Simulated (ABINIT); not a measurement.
# A GW chain in ABINIT: Selenium (P3_121, 3 atoms a cell), part 2 of 3

How does a plane-wave GW calculation on Selenium (P3_121, 3 atoms a cell) run from the first input to the gap?

ABINIT 10.8.3; PBE and many-body steps on it, plane waves. Known limits of the many-body steps: not at the basis limit; no spin-orbit coupling; coarse k mesh.

So far. Step 2 (Ground state): The gap is indirect, with the least direct gap 0.23 eV higher.

**3. Bands along the symmetry lines**

Level of this step: DFT, PBE, plane waves, norm-conserving pseudopotentials (ABINIT).

Levels along a band path, at the cheap level, show where the edges lie and whether the meshes to come will hold them.

File run.abi:

```
acell 3*1.0 Angstrom
rprim 
  4.366199999998 0.000000000000 0.000000000000
  -2.183099999999 3.781240118002 0.000000000000
  0.000000000000 0.000000000000 4.953600000000
ntypat 1
znucl 34
natom 3
typat 1 1 1
xred 
  0.225400000000 -0.000000000000 0.333333333333
  -0.000000000000 0.225400000000 0.666666666667
  0.774600000000 0.774600000000 0.000000000000
pp_dirpath "pseudos"
pseudos "Se.upf"
ecut 48
iscf -2
irdden 1
kptopt 0
nkpt 75
kpt 
  0.00000000 0.00000000 0.00000000
  0.06250000 0.00000000 0.00000000
  0.12500000 0.00000000 0.00000000
  0.18750000 0.00000000 0.00000000
  0.25000000 0.00000000 0.00000000
  0.31250000 0.00000000 0.00000000
  0.37500000 0.00000000 0.00000000
  0.43750000 0.00000000 0.00000000
  0.50000000 0.00000000 0.00000000
  0.47916667 0.04166667 0.00000000
  0.45833333 0.08333333 0.00000000
  0.43750000 0.12500000 0.00000000
  0.41666666 0.16666666 0.00000000
  0.39583333 0.20833333 0.00000000
  0.37500000 0.25000000 0.00000000
  0.35416666 0.29166666 0.00000000
  0.33333333 0.33333333 0.00000000
  0.29166666 0.29166666 0.00000000
  0.25000000 0.25000000 0.00000000
  0.20833333 0.20833333 0.00000000
  0.16666666 0.16666666 0.00000000
  0.12500000 0.12500000 0.00000000
  0.08333333 0.08333333 0.00000000
  0.04166667 0.04166667 0.00000000
  0.00000000 0.00000000 0.00000000
  0.00000000 0.00000000 0.06250000
  0.00000000 0.00000000 0.12500000
  0.00000000 0.00000000 0.18750000
  0.00000000 0.00000000 0.25000000
  0.00000000 0.00000000 0.31250000
  0.00000000 0.00000000 0.37500000
  0.00000000 0.00000000 0.43750000
  0.00000000 0.00000000 0.50000000
  0.06250000 0.00000000 0.50000000
  0.12500000 0.00000000 0.50000000
  0.18750000 0.00000000 0.50000000
  0.25000000 0.00000000 0.50000000
  0.31250000 0.00000000 0.50000000
  0.37500000 0.00000000 0.50000000
  0.43750000 0.00000000 0.50000000
  0.50000000 0.00000000 0.50000000
  0.47916667 0.04166667 0.50000000
  0.45833333 0.08333333 0.50000000
  0.43750000 0.12500000 0.50000000
  0.41666666 0.16666666 0.50000000
  0.39583333 0.20833333 0.50000000
  0.37500000 0.25000000 0.50000000
  0.35416666 0.29166666 0.50000000
  0.33333333 0.33333333 0.50000000
  0.29166666 0.29166666 0.50000000
  0.25000000 0.25000000 0.50000000
  0.20833333 0.20833333 0.50000000
  0.16666666 0.16666666 0.50000000
  0.12500000 0.12500000 0.50000000
  0.08333333 0.08333333 0.50000000
  0.04166667 0.04166667 0.50000000
  0.00000000 0.00000000 0.50000000
  0.50000000 0.00000000 0.50000000
  0.50000000 0.00000000 0.43750000
  0.50000000 0.00000000 0.37500000
  0.50000000 0.00000000 0.31250000
  0.50000000 0.00000000 0.25000000
  0.50000000 0.00000000 0.18750000
  0.50000000 0.00000000 0.12500000
  0.50000000 0.00000000 0.06250000
  0.50000000 -0.00000000 0.00000000
  0.33333333 0.33333333 0.50000000
  0.33333333 0.33333333 0.43750000
  0.33333333 0.33333333 0.37500000
  0.33333333 0.33333333 0.31250000
  0.33333333 0.33333333 0.25000000
  0.33333333 0.33333333 0.18750000
  0.33333333 0.33333333 0.12500000
  0.33333333 0.33333333 0.06250000
  0.33333333 0.33333333 0.00000000
istwfk *1
nband 43
nbdbuf 2
tolwfr 1e-08
nstep 40
prtwf 0
prtvol 0
indata_prefix "in"
outdata_prefix "out"
tmpdata_prefix "tmp"
```

Run with:

```console
$ OMP_NUM_THREADS=1 mpirun -n 4 abinit run.abi > log
```

Numbers of over 12 decimals in the logs are rounded to 6 here.

Log:

```text
.Version 10.8.3 of ABINIT. v10.8.2 released Aug 2026.

 Symmetries : space group P3_1 2 1 (#152); Bravais hP (primitive hexag.)
[... echo of the input left out ...]
== DATASET  1 ==================================================================
-   mpi_nproc: 4, omp_nthreads: 1 (-1 if OMP is not activated)

--- !DatasetInfo
iteration_state: {dtset: 1, }
dimensions: {natom: 3, nkpt: 75, mband: 43, nsppol: 1, nspinor: 1, nspden: 1, mpw: 8802, }
cutoff_energies: {ecut:  48.0, pawecutdg:  -1.0, }
electrons: {nelect:   7.20000000E+01, charge:   0.00000000E+00, occopt:   1.00000000E+00, tsmear:   1.00000000E-02, }

 Real(R)+Recip(G) space primitive vectors, cartesian coordinates (Bohr,Bohr^-1):
 R(1)=  8.2509222  0.0000000  0.0000000  G(1)=  0.1211986  0.0699740  0.0000000
 R(2)= -4.1254611  7.1455082  0.0000000  G(2)=  0.0000000  0.1399481  0.0000000
 R(3)=  0.0000000  0.0000000  9.3609473  G(3)=  0.0000000  0.0000000  0.1068268
 Unit cell volume ucvol=  5.5189368E+02 bohr^3
 Angles (23,13,12)=  9.00000000E+01  9.00000000E+01  1.20000000E+02 degrees

 getcut: wavevector=  0.0000  0.0000  0.0000  ngfft=  54  54  60
         ecut(hartree)=     48.000   => boxcut(ratio)=   2.05516

--- Pseudopotential description ------------------------------------------------
- Se Generated using ONCVPSP code by D. R. Hamann
- 34.00000  24.00000  171031                  znucl, zion, pspdat
12 -101130 2 -1 1214                          pspcod,pspxc,lmax,lloc,mmax
     nproj     2     2     2
  pspatm : epsatm=   25.39064422
         --- l  ekb(1:nproj) -->
             0    3.556845   -2.828139
             1   -7.179526   -2.430107
             2  -10.025082   -4.447563
 pspatm: atomic psp has been read  and splines computed

--------------------------------------------------------------------------------

================================================================================
 prteigrs : about to open file out_EIG
 Non-SCF case, kpt    1 (  0.00000  0.00000  0.00000), residuals and eigenvalues=
  4.98E-09  2.91E-09  6.20E-09  2.23E-09  1.99E-09  6.76E-09  5.35E-09  9.97E-09
  1.63E-09  1.35E-09  3.42E-09  9.72E-09  3.30E-09  7.78E-09  2.19E-09  1.78E-09
  2.97E-09  1.69E-09  9.52E-09  2.10E-09  3.06E-09  2.92E-09  2.13E-09  3.49E-09
[...]
-7.5047E+00 -7.5047E+00 -7.5047E+00 -5.2845E+00 -5.2845E+00 -5.2844E+00
 -5.2822E+00 -5.2822E+00 -5.2822E+00 -5.2740E+00 -5.2740E+00 -5.2739E+00
 -1.6183E+00 -1.6183E+00 -1.6170E+00 -1.6168E+00 -1.6168E+00 -1.6150E+00
[...]
4.6742E-01
 Non-SCF case, kpt    2 (  0.06250  0.00000  0.00000), residuals and eigenvalues=
[...]
4.6680E-01
 Non-SCF case, kpt    3 (  0.12500  0.00000  0.00000), residuals and eigenvalues=
[...]
4.6705E-01
[...]
Non-SCF case, kpt   74 (  0.33333  0.33333  0.06250), residuals and eigenvalues=
[...]
5.1739E-01
 Non-SCF case, kpt   75 (  0.33333  0.33333  0.00000), residuals and eigenvalues=
[...]
-2.5617E-02 -2.5617E-02  5.3648E-02  5.3649E-02  5.8104E-02  9.7376E-02
  2.7014E-01  2.7014E-01  2.9426E-01  3.7432E-01  4.4101E-01  4.4101E-01
  5.1794E-01

--- !ResultsGS
iteration_state: {dtset: 1, }
comment   : Summary of ground state results
lattice_vectors:
- [  8.2509222,   0.0000000,   0.0000000, ]
- [ -4.1254611,   7.1455082,   0.0000000, ]
- [  0.0000000,   0.0000000,   9.3609473, ]
lattice_lengths: [   8.25092,    8.25092,    9.36095, ]
lattice_angles: [ 90.000,  90.000, 120.000, ] # degrees, (23, 13, 12)
lattice_volume:   5.5189368E+02
convergence: {deltae:  0.000E+00, res2:  0.000E+00, residm:  9.997E-09, diffor:  0.000E+00, }
etotal    :  -1.01478471E+03
entropy   :   0.00000000E+00
fermie    :   1.57728916E-01
cartesian_stress_tensor: null
pressure_GPa: null
xred      :
- [  2.2540E-01,   9.2519E-18,   3.3333E-01, Se]
- [  5.0184E-18,   2.2540E-01,   6.6667E-01, Se]
- [  7.7460E-01,   7.7460E-01,  -9.2519E-18, Se]
cartesian_forces: null
force_length_stats: {min: null, max: null, mean: null, }

 Integrated electronic density in atomic spheres:
 ------------------------------------------------
 Atom  Sphere_radius  Integrated_density
[...]
================================================================================

 ----iterations are completed or convergence reached----

 Mean square residual over all n,k,spin=   40.773E-10; max=  99.968E-10
 reduced coordinates (array xred) for    3 atoms
[...]
cartesian coordinates (angstrom) at end:
    1      0.984141     0.000000     1.651200
    2     -0.492071     0.852292     3.302400
    3      1.691029     2.928949    -0.000000
 length scales=  1.889726125908  1.889726125908  1.889726125908 bohr
              =  1.000000000000  1.000000000000  1.000000000000 angstroms
 prteigrs : about to open file out_EIG
 Eigenvalues (hartree) for nkpt=  75  k points:
 kpt#   1, nband= 43, wtk=  1.00000, kpt=  0.0000  0.0000  0.0000 (reduced coord)
[...]
kpt#   2, nband= 43, wtk=  1.00000, kpt=  0.0625  0.0000  0.0000 (reduced coord)
[...]
kpt#   3, nband= 43, wtk=  1.00000, kpt=  0.1250  0.0000  0.0000 (reduced coord)
[...]
kpt#  74, nband= 43, wtk=  1.00000, kpt=  0.3333  0.3333  0.0625 (reduced coord)
[...]
0.43443    0.44305    0.51739
 kpt#  75, nband= 43, wtk=  1.00000, kpt=  0.3333  0.3333  0.0000 (reduced coord)
[...]
-1.60591   -1.60486   -1.60486   -0.40446   -0.28378   -0.28378   -0.02562   -0.02562
   0.05365    0.05365    0.05810    0.09738    0.27014    0.27014    0.29426    0.37432
   0.44101    0.44101    0.51794

== END DATASET(S) ==============================================================
================================================================================

 -outvars: echo values of variables after computation  --------
            nband          43
             nkpt          75
          spgroup         152
 [... the other variables as echoed above ...]

 Calculation completed.
```

Wall time 1.7 min (4 MPI ranks of Intel Xeon 6975P-C (Granite Rapids), shared host); peak memory 0.77 GiB; 6.9 min of CPU time.

Numbers from this step:

```yaml
gap: 1.036 eV
k_of_the_valence_top: 0.5, 0, 0.5
k_of_the_conduction_bottom: 0.3333, 0.3333, 0.5
least_direct_gap: 1.225 eV
```

The gap is 1.036 eV, as in the run before at this level.

The electronic bands at the labelled points (eV, zero at the top of the highest filled band):

```csv
point,band 33,band 34,band 35,band 36,band 37,band 38,band 39,band 40
Γ,-3.77,-2.05,-2.05,-0.42,1.88,1.88,2.16,6.16
halfway,-3.61,-2.05,-1.66,-0.81,1.88,2.00,2.79,5.96
M,-3.46,-2.91,-1.79,-1.01,1.93,2.32,4.10,5.28
halfway,-3.23,-2.88,-2.12,-1.37,2.33,2.86,3.89,5.68
K,-2.83,-2.83,-2.71,-1.64,3.06,3.06,3.72,5.89
halfway,-3.44,-2.20,-1.71,-1.03,2.10,2.24,2.86,5.81
Γ,-3.77,-2.05,-2.05,-0.42,1.88,1.88,2.16,6.16
halfway,-3.51,-1.96,-1.58,-0.85,1.45,1.52,1.69,6.74
A,-3.40,-1.56,-1.56,-1.13,1.21,1.21,1.28,6.28
halfway,-3.89,-1.73,-1.29,-1.00,1.62,1.97,2.55,6.47
L,-4.25,-1.93,-1.39,0.00,1.66,2.71,2.95,6.27
halfway,-4.64,-1.20,-1.16,-0.02,1.42,2.67,2.86,6.38
H,-4.96,-0.99,-0.23,-0.23,1.04,2.71,2.71,6.66
halfway,-4.14,-1.35,-1.17,-1.11,1.50,2.26,2.71,6.33
A,-3.40,-1.56,-1.56,-1.13,1.21,1.21,1.28,6.28
jump to L,-4.25,-1.93,-1.39,0.00,1.66,2.71,2.95,6.27
halfway,-3.72,-2.00,-1.83,-0.78,1.85,2.58,3.51,6.07
M,-3.46,-2.91,-1.79,-1.01,1.93,2.32,4.10,5.28
jump to H,-4.96,-0.99,-0.23,-0.23,1.04,2.71,2.71,6.66
halfway,-3.85,-2.42,-1.41,-0.59,2.24,3.14,3.16,6.77
K,-2.83,-2.83,-2.71,-1.64,3.06,3.06,3.72,5.89
```

**4. Empty states on the mesh, 3×3×2 mesh, 105 bands**

The sums over transitions need many empty states on a uniform mesh; this step solves for them.

File run.abi:

```
acell 3*1.0 Angstrom
rprim 
  4.366199999998 0.000000000000 0.000000000000
  -2.183099999999 3.781240118002 0.000000000000
  0.000000000000 0.000000000000 4.953600000000
ntypat 1
znucl 34
natom 3
typat 1 1 1
xred 
  0.225400000000 -0.000000000000 0.333333333333
  -0.000000000000 0.225400000000 0.666666666667
  0.774600000000 0.774600000000 0.000000000000
pp_dirpath "pseudos"
pseudos "Se.upf"
ecut 48
ngkpt 3 3 2
nshiftk 1
shiftk 0 0 0
kptopt 1
chksymbreak 0
iscf -2
irdden 1
istwfk *1
nband 105
nbdbuf 8
tolwfr 1e-09
nstep 60
prtvol 0
indata_prefix "in"
outdata_prefix "out"
tmpdata_prefix "tmp"
```

Log:

```text
.Version 10.8.3 of ABINIT. v10.8.2 released Aug 2026.

 Symmetries : space group P3_1 2 1 (#152); Bravais hP (primitive hexag.)
[... echo of the input left out ...]
== DATASET  1 ==================================================================
-   mpi_nproc: 4, omp_nthreads: 1 (-1 if OMP is not activated)

--- !DatasetInfo
iteration_state: {dtset: 1, }
dimensions: {natom: 3, nkpt: 6, mband: 105, nsppol: 1, nspinor: 1, nspden: 1, mpw: 8799, }
cutoff_energies: {ecut:  48.0, pawecutdg:  -1.0, }
electrons: {nelect:   7.20000000E+01, charge:   0.00000000E+00, occopt:   1.00000000E+00, tsmear:   1.00000000E-02, }

 Real(R)+Recip(G) space primitive vectors, cartesian coordinates (Bohr,Bohr^-1):
 R(1)=  8.2509222  0.0000000  0.0000000  G(1)=  0.1211986  0.0699740  0.0000000
 R(2)= -4.1254611  7.1455082  0.0000000  G(2)=  0.0000000  0.1399481  0.0000000
 R(3)=  0.0000000  0.0000000  9.3609473  G(3)=  0.0000000  0.0000000  0.1068268
 Unit cell volume ucvol=  5.5189368E+02 bohr^3
 Angles (23,13,12)=  9.00000000E+01  9.00000000E+01  1.20000000E+02 degrees

 getcut: wavevector=  0.0000  0.0000  0.0000  ngfft=  54  54  60
         ecut(hartree)=     48.000   => boxcut(ratio)=   2.05516

--- Pseudopotential description ------------------------------------------------
- Se Generated using ONCVPSP code by D. R. Hamann
- 34.00000  24.00000  171031                  znucl, zion, pspdat
12 -101130 2 -1 1214                          pspcod,pspxc,lmax,lloc,mmax
     nproj     2     2     2
  pspatm : epsatm=   25.39064422
         --- l  ekb(1:nproj) -->
             0    3.556845   -2.828139
             1   -7.179526   -2.430107
             2  -10.025082   -4.447563
 pspatm: atomic psp has been read  and splines computed

--------------------------------------------------------------------------------

================================================================================
 prteigrs : about to open file out_EIG
 Non-SCF case, kpt    1 (  0.00000  0.00000  0.00000), residuals and eigenvalues=
  4.96E-10  6.02E-10  8.56E-10  6.02E-10  4.63E-10  4.82E-10  3.36E-10  3.29E-10
  4.33E-10  3.38E-10  4.57E-10  4.24E-10  4.16E-10  9.20E-10  6.43E-10  9.33E-10
  5.88E-10  5.08E-10  7.29E-10  9.33E-10  5.93E-10  5.76E-10  4.44E-10  6.53E-10
[...]
3.79E-04
 -7.5047E+00 -7.5047E+00 -7.5047E+00 -5.2845E+00 -5.2845E+00 -5.2844E+00
 -5.2822E+00 -5.2822E+00 -5.2822E+00 -5.2740E+00 -5.2740E+00 -5.2739E+00
 -1.6183E+00 -1.6183E+00 -1.6170E+00 -1.6168E+00 -1.6168E+00 -1.6150E+00
[...]
1.5774E+00  1.5831E+00  1.5864E+00  1.6260E+00  1.6260E+00  1.6437E+00
  1.6608E+00  1.6608E+00  1.7107E+00  1.7436E+00  1.7984E+00  1.7986E+00
[...]
prteigrs : prtvol=0 or 1, do not print more k-points.

--- !ResultsGS
iteration_state: {dtset: 1, }
comment   : Summary of ground state results
lattice_vectors:
- [  8.2509222,   0.0000000,   0.0000000, ]
- [ -4.1254611,   7.1455082,   0.0000000, ]
- [  0.0000000,   0.0000000,   9.3609473, ]
lattice_lengths: [   8.25092,    8.25092,    9.36095, ]
lattice_angles: [ 90.000,  90.000, 120.000, ] # degrees, (23, 13, 12)
lattice_volume:   5.5189368E+02
convergence: {deltae:  0.000E+00, res2:  0.000E+00, residm:  9.953E-10, diffor:  0.000E+00, }
etotal    :  -1.01478471E+03
entropy   :   0.00000000E+00
fermie    :   1.57728916E-01
cartesian_stress_tensor: null
pressure_GPa: null
xred      :
- [  2.2540E-01,   9.2519E-18,   3.3333E-01, Se]
- [  5.0184E-18,   2.2540E-01,   6.6667E-01, Se]
- [  7.7460E-01,   7.7460E-01,  -9.2519E-18, Se]
cartesian_forces: null
force_length_stats: {min: null, max: null, mean: null, }

 Integrated electronic density in atomic spheres:
 ------------------------------------------------
 Atom  Sphere_radius  Integrated_density
[...]
================================================================================

 ----iterations are completed or convergence reached----

 Mean square residual over all n,k,spin=   48.626E-11; max=  99.530E-11
 reduced coordinates (array xred) for    3 atoms
[...]
0.000000000000      0.225400000000      0.666666666667
       0.774600000000      0.774600000000     -0.000000000000

 cartesian coordinates (angstrom) at end:
    1      0.984141     0.000000     1.651200
    2     -0.492071     0.852292     3.302400
    3      1.691029     2.928949    -0.000000
 length scales=  1.889726125908  1.889726125908  1.889726125908 bohr
              =  1.000000000000  1.000000000000  1.000000000000 angstroms
 prteigrs : about to open file out_EIG
 Eigenvalues (hartree) for nkpt=   6  k points:
 kpt#   1, nband=105, wtk=  0.05556, kpt=  0.0000  0.0000  0.0000 (reduced coord)
[...]
1.48968    1.57737    1.57737    1.58308    1.58637    1.62598    1.62598    1.64372
   1.66082    1.66082    1.71073    1.74359    1.79836    1.79858    1.80953    1.81063
   1.84063
 prteigrs : prtvol=0 or 1, do not print more k-points.

== END DATASET(S) ==============================================================
================================================================================

 -outvars: echo values of variables after computation  --------
            nband         105
             nkpt           6
          spgroup         152
 [... the other variables as echoed above ...]

 Calculation completed.
```

Run time: 43 s. Hardware: 4 MPI ranks; peak memory 0.44 GiB; 2.9 min of CPU time.

Numbers from this step:

| Quantity | Value |
| --- | --- |
| gap | 1.265 eV |
| k of the valence top | 0.3333, 0.3333, 0.5 |
| k of the conduction bottom | 0.3333, 0.3333, 0.5 |
| least direct gap | 1.265 eV |
| k points computed | 6 |
| lowest point of the top converged band, above the valence top | 39.71 eV |

On this mesh the gap is 1.265 eV. The earlier step found 1.036 eV, so this mesh misses an edge.

(Continued in part 3 of 3.)

[Paths, hosts, dates, memory and timing lines, banners, echoed tables and standing remarks are left out of the program output.]

[Logs are printed without paths, hosts, clocks, repeated set-up lines and the standing remarks that a program may print on its own settings, such as how far it seeks lower states.]

[Runs of the session that timed out or met a known fault of the program may be left out.]

[Hosts, paths, dates, database ids (printed as entryN), source tags and the programs' standing remarks are cut or masked in the printed files.]

[G0W0 gaps are taken among the corrected bands and points alone; a level outside them can change the order at an edge.]

[Where the unnamed code stands beside ABINIT at settings called matched, ABINIT's density can come from a denser mesh and the files from another edition; pairs whose starting gaps differed by over 0.03 eV were left out, so agreement reads better than it is.]
